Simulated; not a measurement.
# H_i (bond centre, by S) (+1) in a 54-atom cell of MgS (Fm-3m)

One charge state (+1) of a hydrogen interstitial in MgS (Fm-3m), run in a cell of 54 host atoms with 1 H put in.

Program: an electronic-structure code. Level of theory: plane-wave PAW DFT, PBEsol; relaxation and single points of a defect supercell at fixed charge in a uniform background. Results are calculated unless marked as measured.

### 1. The structure

The cell holds 55 atoms: 27 Mg, 27 S and 1 H. Its edges and angles: a = 10.992 Å, b = 10.992 Å, c = 10.992 Å, α = 60.0°, β = 60.0°, γ = 60.0°. It derives from MgS (space group Fm-3m). Nearest the centre at fractional (0.417, 0.583, 0.583): H55 at 0.00 Å, S28 at 1.30 Å, Mg35 at 1.30 Å, Mg51 at 2.90 Å, Mg47 at 2.90 Å, Mg29 at 2.90 Å, Mg33 at 2.90 Å, S16 at 2.90 Å. The cell carries charge +1.

Structure file:

```xyz
55
Lattice="0.0000 7.7729 7.7729 7.7729 0.0000 7.7729 7.7729 7.7729 0.0000" Properties=species:S:1:pos:R:3 pbc="T T T"
Mg    0.0000    0.0000    0.0000
S     2.5910    2.5910    2.5910
Mg    2.5910    2.5910    0.0000
S     5.1819    5.1819    2.5910
Mg    5.1819    5.1819    0.0000
S     7.7729    7.7729    2.5910
Mg    2.5910    0.0000    2.5910
S     5.1819    2.5910    5.1819
Mg    5.1819    2.5910    2.5910
S     7.7729    5.1819    5.1819
Mg    7.7729    5.1819    2.5910
S    10.3638    7.7729    5.1819
Mg    5.1819    0.0000    5.1819
S     7.7729    2.5910    7.7729
Mg    7.7729    2.5910    5.1819
S    10.3638    5.1819    7.7729
Mg   10.3638    5.1819    5.1819
S    12.9548    7.7729    7.7729
Mg    0.0000    2.5910    2.5910
S     2.5910    5.1819    5.1819
Mg    2.5910    5.1819    2.5910
S     5.1819    7.7729    5.1819
Mg    5.1819    7.7729    2.5910
S     7.7729   10.3638    5.1819
Mg    2.5910    2.5910    5.1819
S     5.1819    5.1819    7.7729
Mg    5.1819    5.1819    5.1819
S     7.7729    7.7729    7.7729
Mg    7.7729    7.7729    5.1819
S    10.3638   10.3638    7.7729
Mg    5.1819    2.5910    7.7729
S     7.7729    5.1819   10.3638
Mg    7.7729    5.1819    7.7729
S    10.3638    7.7729   10.3638
Mg   10.3638    7.7729    7.7729
S    12.9548   10.3638   10.3638
Mg    0.0000    5.1819    5.1819
S     2.5910    7.7729    7.7729
Mg    2.5910    7.7729    5.1819
S     5.1819   10.3638    7.7729
Mg    5.1819   10.3638    5.1819
S     7.7729   12.9548    7.7729
Mg    2.5910    5.1819    7.7729
S     5.1819    7.7729   10.3638
Mg    5.1819    7.7729    7.7729
S     7.7729   10.3638   10.3638
Mg    7.7729   10.3638    7.7729
S    10.3638   12.9548   10.3638
Mg    5.1819    5.1819   10.3638
S     7.7729    7.7729   12.9548
Mg    7.7729    7.7729   10.3638
S    10.3638   10.3638   12.9548
Mg   10.3638   10.3638   10.3638
S    12.9548   12.9548   12.9548
H     9.0683    7.7729    7.7729
```

Known beforehand: the electronic dielectric constant, 5.53, and the static one, 14.81, from a response run on this crystal (DFPT, PBEsol) at that run's own cell.

The cell's shortest repeat is 11.0 Å.

### 2. Relaxing the atoms, PBEsol

Each atom starts 0.05 Å or so off its site in a random direction: a symmetric start keeps its symmetry, and would miss off-centre moves and Jahn–Teller distortions. Forces are taken at the zone centre alone. The cell holds 1 electron fewer than the neutral one, with a uniform background that keeps it neutral on the whole.

qp1.relax_smeared/input.yaml reads:

```yaml
crystal:
  lattice:
    - [0.0, 2.59095128, 2.59095128]
    - [2.59095128, 0.0, 2.59095128]
    - [2.59095128, 2.59095128, 0.0]
  atoms:
    - { symbol: Mg, position: [0.0, 0.0, 0.0] }
    - { symbol: S, position: [0.5, 0.5, 0.5] }
  supercell: [3, 3, 3]
  defects:
    - { interstitial: { symbol: H, position: [0.416667, 0.583333, 0.583333] } }
total_charge: 1
basis:
  ecutwfc: 420
  xc_grid: 2
hamiltonian:
  xc: pbesol
kpoints:
  mp_grid: { grid: [1, 1, 1] }
scf:
  occupations: { method: fermi_dirac, width: 0.01 }
  max_iter: 80
output:
  forces: true
  charged_corrections: { epsilon: 5.53, static_epsilon: 14.81 }
relax:
  f_tol: 0.01
  max_steps: 80
  random_displacement: { amplitude: 0.05, seed: 3386 }
checkpoint:
  write: "../qp1.relax_smeared.run"
  compress: false
  write_wavefunctions: true
  write_every: 100000
```

Command:

```
> dft run input.yaml --threads 4 --pin off --max-ram 7536MiB --backend cpu --events-out ev --progress --plain --runs-dir out
```

Numbers of over 12 decimals in the logs are rounded to 6 here.

The program printed:

```text
[... repeated set-up lines and file paths are left out, and long positions are rounded to six places ...]
Engine: dft, x86_64-unknown-linux-gnu
Pseudopotentials: kind: paw
Pseudopotential: Mg, paw, valence charge 10, recommended cutoff 420 eV (normal), Mg.paw
Pseudopotential: S, paw, valence charge 6, recommended cutoff 420 eV (normal), S.paw
Pseudopotential: H, paw, valence charge 1, recommended cutoff 420 eV (normal), H.paw
Functional definition: PBEsol
  exchange = pbesol_x
  correlation = pbesol_c
Crystal: 55 atoms, lattice volume = 939.229 Å³
Basis set: ecut = 420 eV, 18197 PW (Γ), exchange–correlation on 150×150×150 points (8 copies of the dense FFT grid, shifted against one another)
Bands: 271, of which v1, the nominal top of the filled ones, is band 216 counted from 1 (215 counted from 0)
Symmetry: 1 space group operations
k-points: 1
Non-local potential: Mg, projectors of the file, l = 0: 3, l = 1: 2, l = 2: 1
Non-local potential: S, projectors of the file, l = 0: 2, l = 1: 2, l = 2: 2
Non-local potential: H, projectors of the file, l = 0: 2, l = 1: 1
PAW form: soft (Blöchl's): semilocal exchange-correlation on the pseudo side does not see the compensation charge
PAW frozen core: Mg, regenerated for the run's functional, and the local potential with it (the file was generated under x = pbe(κ = 0.804, μ = 0.219515), c = pbe(β = 0.066725))
PAW frozen core: S, regenerated for the run's functional, and the local potential with it (the file was generated under x = pbe(κ = 0.804, μ = 0.219515), c = pbe(β = 0.066725))
PAW one-centre angular grid: Mg, 110 points (default); XC on 64 Gauss nodes
PAW one-centre angular grid: S, 110 points (default); XC on 64 Gauss nodes
PAW one-centre angular grid: H, 110 points (default); XC on 64 Gauss nodes
Initial density: superposition of atomic densities (neutral atoms scaled as one to the charged cell's electrons: chi_scale 0, normalization atom), corrected by the library's trained network
Initial wavefunctions: pseudopotential atomic-orbital guess
Functional: x = pbesol(κ = 0.804, μ = 0.123457), c = pbesol(β = 0.046)
SCF iter   1: F=—  HF=-75609.842865 eV  |F-HF|=—  |Δ(HF+E_count)|=         —  Δρ=5.91e-3  dr2=9.22e-1  ethr=1.77e-3  ⟨swp⟩=6.0  Hψ=1059  notcnv=0  defer=22
preconditioner: auto → Resta (q_TF=auto, 2.397 Å⁻¹)  ε∞=4.1  [insulator: Δε(μ)=2.379 eV  Ē_g=10.069 eV  σ=0.010 eV  W_gap=1.00  n_scr=228 (ndim 8)  ℏωp=17.8 eV  f_vac=0.000  D(μ)=0.00/eV (n_scr^D=0)  ε∞_Penn≈4.1]
SCF iter   2: F=—  HF=-75609.610948 eV  |F-HF|=—  |Δ(HF+E_count)|=   2.32e-1  Δρ=3.21e-3  dr2=2.49e-1  ethr=2.13e-4  ⟨swp⟩=3.0  Hψ=430  notcnv=0  defer=47
SCF iter   3: F=—  HF=-75609.518524 eV  |F-HF|=—  |Δ(HF+E_count)|=   9.24e-2  Δρ=7.35e-4  dr2=1.06e-2  ethr=5.76e-5  ⟨swp⟩=4.0  Hψ=521  notcnv=0  defer=46
SCF iter   4: F=—  HF=-75609.515530 eV  |F-HF|=—  |Δ(HF+E_count)|=   2.99e-3  Δρ=1.81e-4  dr2=4.55e-4  ethr=2.44e-6  ⟨swp⟩=3.0  Hψ=519  notcnv=0  defer=46
SCF iter   5: F=—  HF=-75609.515421 eV  |F-HF|=—  |Δ(HF+E_count)|=   1.09e-4  Δρ=3.37e-5  dr2=1.47e-5  ethr=1.05e-7  ⟨swp⟩=2.0  Hψ=333  notcnv=0  defer=46
SCF iter   6: F=-75609.515420 eV  HF=-75609.515420 eV  |F-HF|=2.14e-7  |Δ(HF+E_count)|=   5.02e-7  Δρ=9.00e-6  dr2=9.19e-7  ethr=5.79e-10  ⟨swp⟩=5.0  Hψ=891  notcnv=0
SCF 1 converged in 6 iterations: F = -75609.515420 eV  dr2 = 9.19e-7
  greatest PAW one-centre occupation: 1.000 electrons in one spin orbital (limit 2), on the Mg atom at site 34 (counted from 0), in its partial waves of l = 1
relax step   1: F+E_penalty+E_count = -75609.51542009 eV  Δ(F+E_penalty+E_count) = +0.000e0 eV  max|allowed force component| = 1.183e1 eV/Å  Δτ_max = 0.0000 Å  (6 SCF iters, dr2 threshold 2.50e-6 eV, accepted)
[... the SCF cycles and remarks between the steps are left out from here to the last step ...]
relax step   2: F+E_penalty+E_count = -75611.53528053 eV  Δ(F+E_penalty+E_count) = -2.020e0 eV  max|allowed force component| = 6.158e0 eV/Å  Δτ_max = 0.1948 Å  (5 SCF iters, dr2 threshold 1.00e-4 eV, accepted)
relax step   3: F+E_penalty+E_count = -75612.37947256 eV  Δ(F+E_penalty+E_count) = -8.442e-1 eV  max|allowed force component| = 4.138e0 eV/Å  Δτ_max = 0.2000 Å  (4 SCF iters, dr2 threshold 1.00e-4 eV, accepted)
relax step   4: F+E_penalty+E_count = -75612.89299586 eV  Δ(F+E_penalty+E_count) = -5.135e-1 eV  max|allowed force component| = 2.056e0 eV/Å  Δτ_max = 0.1947 Å  (4 SCF iters, dr2 threshold 1.00e-4 eV, accepted)
relax step   5: F+E_penalty+E_count = -75613.11252632 eV  Δ(F+E_penalty+E_count) = -2.195e-1 eV  max|allowed force component| = 9.186e-1 eV/Å  Δτ_max = 0.1949 Å  (4 SCF iters, dr2 threshold 1.00e-4 eV, accepted)
relax step   6: F+E_penalty+E_count = -75613.21479161 eV  Δ(F+E_penalty+E_count) = -1.023e-1 eV  max|allowed force component| = 4.823e-1 eV/Å  Δτ_max = 0.1969 Å  (4 SCF iters, dr2 threshold 1.00e-4 eV, accepted)
relax step   7: F+E_penalty+E_count = -75613.28405408 eV  Δ(F+E_penalty+E_count) = -6.926e-2 eV  max|allowed force component| = 2.534e-1 eV/Å  Δτ_max = 0.2000 Å  (4 SCF iters, dr2 threshold 4.64e-5 eV, accepted)
relax step   8: F+E_penalty+E_count = -75613.32618200 eV  Δ(F+E_penalty+E_count) = -4.213e-2 eV  max|allowed force component| = 1.419e-1 eV/Å  Δτ_max = 0.2000 Å  (5 SCF iters, dr2 threshold 1.77e-5 eV, accepted)
relax step   9: F+E_penalty+E_count = -75613.35005670 eV  Δ(F+E_penalty+E_count) = -2.387e-2 eV  max|allowed force component| = 1.701e-1 eV/Å  Δτ_max = 0.1955 Å  (5 SCF iters, dr2 threshold 5.55e-6 eV, accepted)
relax step  10: F+E_penalty+E_count = -75613.35444038 eV  Δ(F+E_penalty+E_count) = -4.384e-3 eV  max|allowed force component| = 1.488e-2 eV/Å  Δτ_max = 0.0419 Å  (4 SCF iters, dr2 threshold 9.07e-6 eV, accepted)
relax step  11: F+E_penalty+E_count = -75613.35444175 eV  Δ(F+E_penalty+E_count) = -1.365e-6 eV  max|allowed force component| = 1.497e-2 eV/Å  Δτ_max = 0.0000 Å  (3 SCF iters, accepted)
SCF iter   1: F=—  HF=-75613.354751 eV  |F-HF|=—  |Δ(HF+E_count)|=         —  Δρ=1.58e-4  dr2=2.34e-4  ethr=3.63e-7  ⟨swp⟩=5.0  Hψ=725  notcnv=0  defer=44
SCF iter   2: F=—  HF=-75613.354683 eV  |F-HF|=—  |Δ(HF+E_count)|=   6.84e-5  Δρ=8.30e-5  dr2=5.78e-5  ethr=5.42e-8  ⟨swp⟩=2.0  Hψ=314  notcnv=0  defer=44
SCF iter   3: F=—  HF=-75613.354618 eV  |F-HF|=—  |Δ(HF+E_count)|=   6.47e-5  Δρ=1.07e-5  dr2=1.00e-6  ethr=1.34e-8  ⟨swp⟩=2.0  Hψ=411  notcnv=0  defer=44
SCF iter   4: F=-75613.354618 eV  HF=-75613.354618 eV  |F-HF|=8.24e-9  |Δ(HF+E_count)|=   8.45e-8  Δρ=1.95e-6  dr2=4.49e-8  ethr=2.31e-11  ⟨swp⟩=4.0  Hψ=894  notcnv=0
SCF 12 converged in 4 iterations: F = -75613.354618 eV  dr2 = 4.49e-8
relax step  12: F+E_penalty+E_count = -75613.35461788 eV  Δ(F+E_penalty+E_count) = -1.761e-4 eV  max|allowed force component| = 2.903e-3 eV/Å  Δτ_max = 0.0037 Å  (4 SCF iters, accepted)
NSCF: frozen V_eff on 1 k-points
the band table was solved once a step of the walk had ended and its energy, with any forces and stress, was formed, with the checks that follow a solve (1018 applications of the Hamiltonian). They found nothing against the state; [...]
SCF converged after 4 iterations
Free energy (F): -75613.354618 eV
Harris-Foulkes:  -75613.354618 eV  (|F-HF|=8.24e-9)
Internal energy: -75613.354618 eV  (E = F + TS)
E sigma→0 (E₀):  -75613.354618 eV
Fermi energy:    8.140343 eV
--- Per-component energies (eV) ---
  E_band       = -8858.754883
  E_kinetic    = 5032.895728
  E_local      = -44846.057100  (includes V_loc(G=0)·N_el)
  E_nonlocal   = 3350.457649
  E_hartree    = 15954.249725
  E_xc         = -3420.782119
  E_vxc        = -3431.021467  (∫ρ·V_xc dr)
  E_paw        = -23375.398578  (= ΣΔE_a)
  E_vpaw       = -873.527844  (= ΣTr[D̂ρ^β])
  E_aug_tail   = -0.001103  (compensation charges beyond the density's cutoff)
  E_ewald      = -28311.980733
  E_core_change = 3.261912  (= ΣΔE_core)
  E_smearing   = -0.000000  (= −TS)
  E_closure    = -0.000000  (closes the sum)
  E_deformation_potential = 13.695872  (in the stress; not in F)
  Σ components = -75613.354618   (vs F -75613.354618, Δ=0.00e0)
--- Forces (eV/Å), atoms counted from 1 ---
  atom   1  Mg    -0.00014598    -0.00009551     0.00054837
  atom   2  S      0.00004055     0.00002972    -0.00013912
  [... 9 atoms left out ...]
  atom  12  S     -0.00162484    -0.00022083     0.00142625
  [... 15 atoms left out ...]
  atom  28  S      0.00286503     0.00010849    -0.00290401
  atom  29  Mg    -0.00012788     0.00017180    -0.00066371
  atom  30  S     -0.00016491     0.00008836    -0.00023635
  [... 2 atoms left out ...]
  atom  33  Mg     0.00002078     0.00031822     0.00008592
  atom  34  S     -0.00015253     0.00008860     0.00043119
  atom  35  Mg     0.00048047     0.00003357     0.00019640
  [... 11 atoms left out ...]
  atom  47  Mg     0.00001077    -0.00012609     0.00020318
  [... 3 atoms left out ...]
  atom  51  Mg     0.00075108    -0.00012659    -0.00005402
  [... 3 atoms left out ...]
  atom  55  H     -0.00118503    -0.00014829     0.00123365
  max |Σ_I F_I| component: 2.90e-5 eV/Å
--- Charged-cell corrections in eV (Makov–Payne, q = +1.000 e, ε = 14.810) ---
  F (periodic)     = -75613.354618  (uncorrected; the corrections below are reported, never added to it)
  E_corr1          = +0.143378  (monopole, q²α_M/2εL)
  F Makov-Payne    = -75613.211240  (F + E_corr1; no measured alignment; for a localised charge, not one spread in a band: unchecked)
  no potential alignment in this run, which stands beside a crystal: run the host's input off dft write-host-input, and read the two finished runs by dft place-levels (neither reads a slab, a wire or a sheet, whose cell leaves a vacuum)
--- Band table (eV) ---
  k-point 0: bands = ["-67.9538", "-67.9537", "-67.9416", "-67.9415", [... 263 left out ...] "14.1400", "14.1745", "14.1814", "14.1815"]
--- Relaxed structure (12 steps of the walk, 12 accepted, 0 SCFs on fresh bases) ---
  F+E_penalty+E_count = -75613.35461788 eV   max|allowed force component| = 2.903e-3 eV/Å
  atoms:
    - { symbol: Mg, position: [-0.001367, 0.001837, 0.001403] }
    - { symbol: S, position: [0.166751, 0.171675, 0.162495] }
    [... 9 atoms left out ...]
    - { symbol: S, position: [0.181669, 0.501841, 0.818379] }
    [... 15 atoms left out ...]
    - { symbol: S, position: [0.491208, 0.501845, 0.508818] }
    - { symbol: Mg, position: [0.329116, 0.311280, 0.670902] }
    - { symbol: S, position: [0.501116, 0.505311, 0.829899] }
    [... 2 atoms left out ...]
    - { symbol: Mg, position: [0.330061, 0.672417, 0.328823] }
    - { symbol: S, position: [0.503195, 0.838136, 0.496837] }
    - { symbol: Mg, position: [0.329104, 0.692419, 0.670922] }
    [... 11 atoms left out ...]
    - { symbol: Mg, position: [0.671209, 0.331269, 0.669965] }
    [... 3 atoms left out ...]
    - { symbol: Mg, position: [0.673555, 0.678946, 0.326485] }
    [... 3 atoms left out ...]
    - { symbol: H, position: [0.360984, 0.501831, 0.639079] }
```

The job ended after 29 s (4 threads of Intel Xeon Platinum 8488C (Sapphire Rapids), shared host; peak memory 1.3 GiB; 1.7 min of CPU time).

Relaxation path:

```csv
step,energy less that of the first step (eV),largest force component (eV/Å)
1,0.0000,11.8262
2,-2.0199,6.1584
3,-2.8641,4.1384
4,-3.3776,2.0561
5,-3.5971,0.9186
6,-3.6994,0.4823
7,-3.7686,0.2534
8,-3.8108,0.1419
9,-3.8346,0.1701
10,-3.8390,0.0149
11,-3.8390,0.0150
12,-3.8392,0.0029
```

The atoms that moved most (Å, from the sites as typed, ahead of the random displacement, the mean shift of all atoms taken out):

```csv
atom,dx,dy,dz,length
H55,-0.202,0.000,-1.070,1.089
Mg35,0.232,0.000,0.163,0.284
Mg29,-0.140,0.000,-0.208,0.251
S12,-0.103,0.000,0.127,0.164
Mg51,0.041,0.000,0.145,0.151
Mg45,-0.122,0.000,-0.017,0.123
S28,0.082,0.000,-0.058,0.100
S18,0.077,0.000,0.018,0.079
```

The largest force component ends at 0.0029 eV/Å, within the tolerance of 0.01 eV/Å. The energy fell by 3.84 eV, counted from the randomly displaced start.

Neighbours of H55 at the end:

```csv
atom,distance (Å)
S28,1.432
S12,1.971
Mg35,2.124
Mg29,2.124
Mg47,3.064
Mg33,3.064
S30,3.185
S24,3.185
S16,3.185
S10,3.186
```

(Part 1 of 2 ends here.)

[Logs are printed without paths, hosts, clocks, repeated set-up lines and the standing remarks that a program may print on its own settings, such as how far it seeks lower states.]

[Hosts, paths, dates, database ids (printed as entryN), source tags and the programs' standing remarks are cut or masked in the printed files.]

[A defect's name tells the site on which it was built; relaxed atoms can leave that site.]

[For some hosts the program warned that the k-mesh of the response run may be too coarse for force constants and the static dielectric constant; such warnings are not shown here.]
